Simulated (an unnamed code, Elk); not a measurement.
# BiS (model structure): what the settings do to the optical spectrum

Settings are changed, step by step, from a base run on BiS (model structure). The structure is a model built here, which may or may not match a known phase. The cell is first relaxed with the unnamed code.

Program: Elk 11.2.3 (patched build). Level of theory: DFT, LDA, all-electron APW+lo, Dirac cores, scalar-relativistic bands, independent-particle optical response without local fields. Results are calculated unless marked as measured.

### 1. Set-up

The cell holds 4 atoms: 2 Bi and 2 S. Cell: a = 4.041 Å, b = 4.041 Å, c = 30.243 Å, α = 90.0°, β = 90.0°, γ = 87.2°. All Se replaced by S in a single layer of BiSe. Vacuum lies along c. The height across the vacuum is the one that the program set for its solve, not the one typed.

### 2. Relaxation

The structure was built or cut out here, so it is relaxed before any spectrum is computed.

This step: DFT, LDA, plane-wave PAW, default files, scalar-relativistic, relaxation (unnamed code).

input.yaml

```yaml
crystal:
  lattice:
    - [4.0410130486, 1.0e-10, 0.0]
    - [0.20037739, 4.0360420414, 0.0]
    - [0.0, 0.0, 19.3923721]
  atoms:
    - { symbol: Bi, position: [0.0, 0.0, 0.58306069] }
    - { symbol: Bi, position: [0.44455791, 0.44455791, 0.41693931] }
    - { symbol: S, position: [0.96915538, 0.96915538, 0.44557899] }
    - { symbol: S, position: [0.47540253, 0.47540253, 0.55442101] }
  periodic: [true, true, false]
kpoints:
  mp_grid: { grid: [6, 6, 1] }
scf:
  occupations: { method: fermi_dirac, width: 0.05 }
hamiltonian:
  xc: lda
output:
  forces: true
  stress: true
  write_density: true
  write_potential: true
  elf: true
  volumetric_format: npy
relax:
  f_tol: 0.02
  max_steps: 50
  cell: {}
```

Started as:

```
$ dft run input.yaml --threads 2 --pin off --max-ram 5120MiB --backend cpu --events-out ev --progress --plain --runs-dir out
```

Numbers of over 12 decimals in the logs are rounded to 6 here.

The log of the run:

```text
[...]
cell:  # Å, volume = 465.0024 Å³
    - [3.920391, -0.081219, 0]
    - [0.113277, 3.919596, 0]
    - [0, 0, 30.242975]
  atoms:
    - { symbol: Bi, position: [-0.017799, -0.017799, 0.375641] }
    - { symbol: Bi, position: [0.462357, 0.462357, 0.265579] }
    - { symbol: S, position: [0.985332, 0.985332, 0.280823] }
    - { symbol: S, position: [0.459226, 0.459226, 0.360396] }
[key lines of the parts left out:]
SCF converged after 6 iterations
Free energy (F): -25910.836615 eV
Fermi energy:    -4.263748 eV
P = ½ c Tr σ = -0.0035 N/m
```

The job ended after 75 s (2 threads of Intel Xeon Platinum 8259CL at 2.50GHz (Skylake/Cascade Lake), shared host; peak memory 0.7 GiB; 2.4 min of CPU time).

With the open boundary the program solves in a cell lengthened to 30.2 Å along the normal; volumes below are of that cell.

The steps of the relaxation:

| step | energy less that of the first step (eV) | largest force component (eV/Å) | volume (Å³) |
| --- | --- | --- | --- |
| 1 | 0.0000 | 0.5371 | 493.25 |
| 2 | -0.0950 | 0.4651 | 482.62 |
| 3 | -0.1760 | 0.0603 | 477.71 |
| 4 | -0.1941 | 0.0777 | 465.43 |
| 5 | -0.1982 | 0.0271 | 464.50 |
| 6 | -0.1986 | 0.0076 | 464.90 |
| 7 | -0.1985 | 0.0148 | 465.20 |
| 8 | -0.1990 | 0.0046 | 465.00 |
| 9* | -0.1981 | 0.0047 | 465.00 |

Relaxation steps marked * repeat the geometry before them on a plane-wave basis chosen anew for their cell, so energy and pressure can jump there. Relaxation step 7 was tried and not accepted.

Forces are held to the 4 operations that the run works with; a distortion that breaks them can't arise in this run.

| cell as run | before | after | change |
| --- | --- | --- | --- |
| a (Å) | 4.041 | 3.921 | -3.0 % |
| b (Å) | 4.041 | 3.921 | -3.0 % |
| γ (°) | 87.16 | 89.53 | +2.7 % |

The atoms that moved most (Å, along periodic axes as changes of fractional coordinates times the final cell, across vacuum about the mean position):

| atom | dx | dy | dz | length |
| --- | --- | --- | --- | --- |
| S3 | 0.065 | 0.062 | -0.148 | 0.173 |
| S4 | -0.065 | -0.062 | 0.148 | 0.173 |
| Bi2 | 0.072 | 0.068 | -0.054 | 0.113 |
| Bi1 | -0.072 | -0.068 | 0.054 | 0.113 |

Final coordinates:

```cif
data_structure
_symmetry_space_group_name_H-M 'P 1'
_symmetry_Int_Tables_number 1
_cell_length_a 3.9212
_cell_length_b 3.9212
_cell_length_c 30.2430
_cell_angle_alpha 90.000
_cell_angle_beta 90.000
_cell_angle_gamma 89.531
_cell_volume 465.00
loop_
_atom_site_label
_atom_site_type_symbol
_atom_site_fract_x
_atom_site_fract_y
_atom_site_fract_z
_atom_site_occupancy
Bi1 Bi 0.98220 0.98220 0.37564 1
Bi2 Bi 0.46236 0.46236 0.26558 1
S3 S 0.98533 0.98533 0.28082 1
S4 S 0.45923 0.45923 0.36040 1
```

The relaxation ends with a largest force component of 0.0047 eV/Å.

### 3. Ground state

First the ground state: is it a metal or has it a gap?

This step: DFT, LDA, all-electron APW+lo, Dirac cores, scalar-relativistic bands, ground state (Elk 11.2.3 (patched build)).

The cell differs from the one that the last finished run ended in (c 30.243 → 19.392 Å).

elk.in

```
tasks
  0
  120

xctype
  3

nempty
  14

lorbcnd
  .true.

rgkmax
  7.0

swidth
  0.0018375

maxscl
  100

epsengy
  1e-05

sppath
  './'

avec
  7.408465817144 -0.153482385723 0.000000000000
  0.214062085945 7.406962942386 0.000000000000
  0.000000000000 0.000000000000 36.646272175834

atoms
  2
  'Bi.in'
  2
  0.982200516400 0.982200516400 0.585822452700   0.000 0.000 0.000
  0.462357393600 0.462357393600 0.414177547300   0.000 0.000 0.000
  'S.in'
  2
  0.985331517700 0.985331517700 0.437951315000   0.000 0.000 0.000
  0.459226392300 0.459226392300 0.562048685000   0.000 0.000 0.000

ngridk
  8 8 1

vkloff
  0.5000 0.5000 0.0000
```

Started as:

```
$ OMP_NUM_THREADS=2 elk
```

The log of the run:

```text
┌─────────────────────────┐
│ Elk code version 11.2.3 │
└─────────────────────────┘

All units are atomic (Hartree, Bohr, etc.)

┌─────────────────────────────────────────────────┐
│ Ground-state run starting from atomic densities │
└─────────────────────────────────────────────────┘

Lattice vectors :
   7.408465817     -0.1534823857       0.000000000
  0.2140620859       7.406962942       0.000000000
   0.000000000       0.000000000       36.64627218

Reciprocal lattice vectors :
  0.8476013512     -0.2449577711E-01   0.000000000
[...]
muffin-tins (core leakage)
  species : 1 (Bi)
[...]
species : 2 (S)
   atom 1                    :    14.45031284     (  0.6312600952E-04)
   atom 2                    :    14.45031284     (  0.6312600952E-04)
 total in muffin-tins        :    191.1679156
 total calculated charge     :    197.9981881
 total charge                :    198.0000000
 error                       :   0.1811880969E-02

┌──────────────────────────────┐
│ Self-consistent loop stopped │
└──────────────────────────────┘

Warning : core states of species 1 leak from the muffin-tin :   0.6726815230E-03

Wrote STATE.OUT
[key lines of the parts left out:]
total energy                :     -43936.098159443
```

Read-outs, printed or worked out from the files:

```
total energy           : -43936 Ha
Fermi energy           : -0.5461 eV
DOS at the Fermi level : 1.866 states/eV/cell
```

There are states at the Fermi level within the smearing, so the occupations stay smeared and the carriers get a Drude term.

### 4. Independent particles

The spectrum is a sum over vertical transitions between filled and empty bands at the fixed density, so many empty bands are needed.

This step: DFT, LDA, all-electron APW+lo, Dirac cores, scalar-relativistic bands, independent-particle optical response without local fields (Elk 11.2.3 (patched build)).

Edit elk.in of step 3 so:

```diff
@@ -1,4 +1,10 @@
 tasks
-  0
-  120
+  121
+
+optcomp
+  1 1
+  3 3
+
+intraband
+  .true.
 
@@ -17,9 +23,7 @@
 swidth
-  0.0018375
+  0.0110248
 
-maxscl
-  100
-
-epsengy
-  1e-05
+wplot
+  400 100 0
+  0.0 0.73499
```

Started as:

```
$ OMP_NUM_THREADS=2 elk
```

The log of the run:

```text
┌─────────────────────────────────┐
│ Elk code version 11.2.3 started │
└─────────────────────────────────┘

┌────────────────────┐
│ Current task : 121 │
└────────────────────┘

Info(findsymcrys): atomic basis shift (lattice) :
  0.2777210450      0.2777210450      0.5000000000
See GEOMETRY.OUT for new atomic positions

Info(dielectric):
 dielectric tensor written to EPSILON_ij.OUT
 optical conductivity written to SIGMA_ij.OUT
 plasma frequency written to PLASMA_ij.OUT
 for components
  i = 1, j = 1
  i = 3, j = 3

┌──────────────────┐
│ Elk code stopped │
└──────────────────┘
```

Sum at mesh points, not converged in k. The absorbance of the free sheet, E ∥ x by photon energy; read off at these points:

photon energy (eV), absorbance of the free sheet, E ∥ x (%) and a bar from the least value:
```
     0.50       11.2 ######################
     1.00       11.1 ######################
     1.50       10.3 ####################
     2.00        9.9 ###################
     2.50       11.4 #######################
     3.00       13.8 ############################
     3.25       14.5 ##############################
     3.50       14.0 #############################
     4.00       12.7 ##########################
     4.50        9.2 ##################
     5.00        7.2 #############
     5.50        8.0 ###############
     6.00        9.4 ##################
     6.50        8.6 ################
     7.00        8.0 ###############
     7.50        6.7 ############
     8.00        7.3 #############
     8.50        8.7 ################
     9.00        7.3 #############
     9.50        7.1 #############
    10.00        6.0 ##########
    10.50        5.2 ########
    11.00        4.8 #######
    11.50        4.5 #######
    12.00        4.8 #######
    12.50        4.6 #######
    13.00        4.1 ######
    13.50        3.9 #####
    14.00        3.6 #####
    14.50        3.1 ###
    15.00        2.4 ##
    15.50        2.2 #
    16.00        2.3 ##
    16.50        2.2 #
    17.00        1.9 #
    17.50        1.7 
    18.00        1.6
```

### 5. RPA with local fields

Local fields let the induced charge screen the field inside the cell, which as a rule lowers ε, most along directions where the density is uneven.

This step: DFT, LDA, all-electron APW+lo, Dirac cores, scalar-relativistic bands, RPA, optical limit (Elk 11.2.3 (patched build)).

Edit elk.in of step 4 so:

```diff
@@ -1,3 +1,9 @@
 tasks
-  121
+  320
+
+fxctype
+  1
+
+gmaxrf
+  1.5
```

Started as:

```
$ OMP_NUM_THREADS=2 elk
```

The log of the run:

```text

```

The run was cut off at its time limit.

### 6. Ground state for the next step

The next step needs wave functions with its own mesh, basis or number of states, so the ground state is restarted with them.

This step: DFT, LDA, all-electron APW+lo, Dirac cores, scalar-relativistic bands, ground state (Elk 11.2.3 (patched build)).

Edit elk.in of step 5 so:

```diff
@@ -1,16 +1,4 @@
 tasks
-  320
-
-fxctype
   1
-
-gmaxrf
-  1.5
-
-optcomp
-  1 1
-  3 3
-
-intraband
-  .true.
+  120
 
@@ -20,3 +8,3 @@
 nempty
-  14
+  24
 
@@ -29,7 +17,9 @@
 swidth
-  0.0110248
+  0.0018375
 
-wplot
-  400 100 0
-  0.0 0.73499
+maxscl
+  100
+
+epsengy
+  1e-05
```

Started as:

```
$ OMP_NUM_THREADS=2 elk
```

The log of the run:

```text
ion                 :     -19.966977499063
 electron entropic           :    -0.54630115055661E-03
 total energy                :     -43936.098158681

Density of states at Fermi energy :    50.77142867
 (states/Hartree/unit cell)

Estimated indirect band gap :   0.5352864484E-02
 from k-point 6 to k-point 16
Estimated direct band gap   :   0.2126869481E-01
 at k-point 4

Charges :
 core                        :    156.0000000
 valence                     :    42.00000000
 interstitial                :    6.832084320
[...]
muffin-tins (core leakage)
  species : 1 (Bi)
[...]
species : 2 (S)
   atom 1                    :    14.45031285     (  0.6312600451E-04)
   atom 2                    :    14.45031285     (  0.6312600451E-04)
 total in muffin-tins        :    191.1679157
 total calculated charge     :    197.9981881
 total charge                :    198.0000000
 error                       :   0.1811880981E-02

┌──────────────────────────────┐
│ Self-consistent loop stopped │
└──────────────────────────────┘

Warning : core states of species 1 leak from the muffin-tin :   0.6726815297E-03

Wrote STATE.OUT
```

### 7. More empty states

How many empty bands does the window need?

This step: DFT, LDA, all-electron APW+lo, Dirac cores, scalar-relativistic bands, independent-particle optical response without local fields (Elk 11.2.3 (patched build)).

Edit elk.in of step 6 so:

```diff
@@ -1,4 +1,10 @@
 tasks
-  1
-  120
+  121
+
+optcomp
+  1 1
+  3 3
+
+intraband
+  .true.
 
@@ -17,9 +23,7 @@
 swidth
-  0.0018375
+  0.0110248
 
-maxscl
-  100
-
-epsengy
-  1e-05
+wplot
+  400 100 0
+  0.0 1.46997
```

Started as:

```
$ OMP_NUM_THREADS=2 elk
```

The log of the run:

```text
┌─────────────────────────────────┐
│ Elk code version 11.2.3 started │
└─────────────────────────────────┘

┌────────────────────┐
│ Current task : 121 │
└────────────────────┘

Info(findsymcrys): atomic basis shift (lattice) :
  0.2777210450      0.2777210450      0.5000000000
See GEOMETRY.OUT for new atomic positions

Info(dielectric):
 dielectric tensor written to EPSILON_ij.OUT
 optical conductivity written to SIGMA_ij.OUT
 plasma frequency written to PLASMA_ij.OUT
 for components
  i = 1, j = 1
  i = 3, j = 3

┌──────────────────┐
│ Elk code stopped │
└──────────────────┘
```

The runs together. The absorbance of the free sheet by photon energy; read off at these points:

| photon energy (eV) | base run (%) | more empty states (%) |
| --- | --- | --- |
| 1.0 | 11.1 | 11.1 |
| 2.0 | 9.93 | 9.93 |
| 3.0 | 13.8 | 13.8 |
| 3.3 | 14.4 | 14.4 |
| 4.0 | 12.7 | 12.7 |
| 5.0 | 7.20 | 7.20 |
| 6.0 | 9.35 | 9.35 |
| 7.0 | 7.96 | 7.96 |
| 8.0 | 7.30 | 7.30 |
| 8.6 | 8.66 | 8.66 |
| 9.0 | 7.34 | 7.34 |
| 10.0 | 5.96 | 5.96 |
| 11.0 | 4.78 | 4.78 |
| 12.0 | 4.79 | 4.80 |
| 13.0 | 4.11 | 4.11 |
| 14.0 | 3.55 | 3.55 |
| 15.0 | 2.40 | 2.40 |
| 16.0 | 2.31 | 2.32 |
| 17.0 | 1.88 | 1.89 |
| 18.0 | 1.61 | 1.63 |

### 8. Results

In words: The carriers' damping of 0.3 eV is typed, not computed; it shapes the response at the lowest energies. Spin-orbit coupling is left out although heavy atoms are present. The curves end at 18 eV, about where the summed bands run out. In the base run the cell is 19.4 Å high, and the in-plane polarisability is (ε − 1) times that height over 4π; a run in another cell uses its own height. In the base run the sum runs over mesh points 0.20 Å⁻¹ apart with no interpolation, so peaks are partly noise of the mesh, and the Drude plasma energy, a sum over the Fermi surface, isn't converged. Besides steps told in other documents, this task had 1 step that ran out of time and 1 run with a known fault of program or setting; those not told in a step above aren't shown.

[Machine, clock and banner lines and Python warnings are left out of the logs.]

[Logs are printed without paths, hosts, clocks, repeated set-up lines and the standing remarks that a program may print on its own settings, such as how far it seeks lower states.]

[Hosts, paths, dates, database ids (printed as entryN), source tags and the programs' standing remarks are cut or masked in the printed files.]
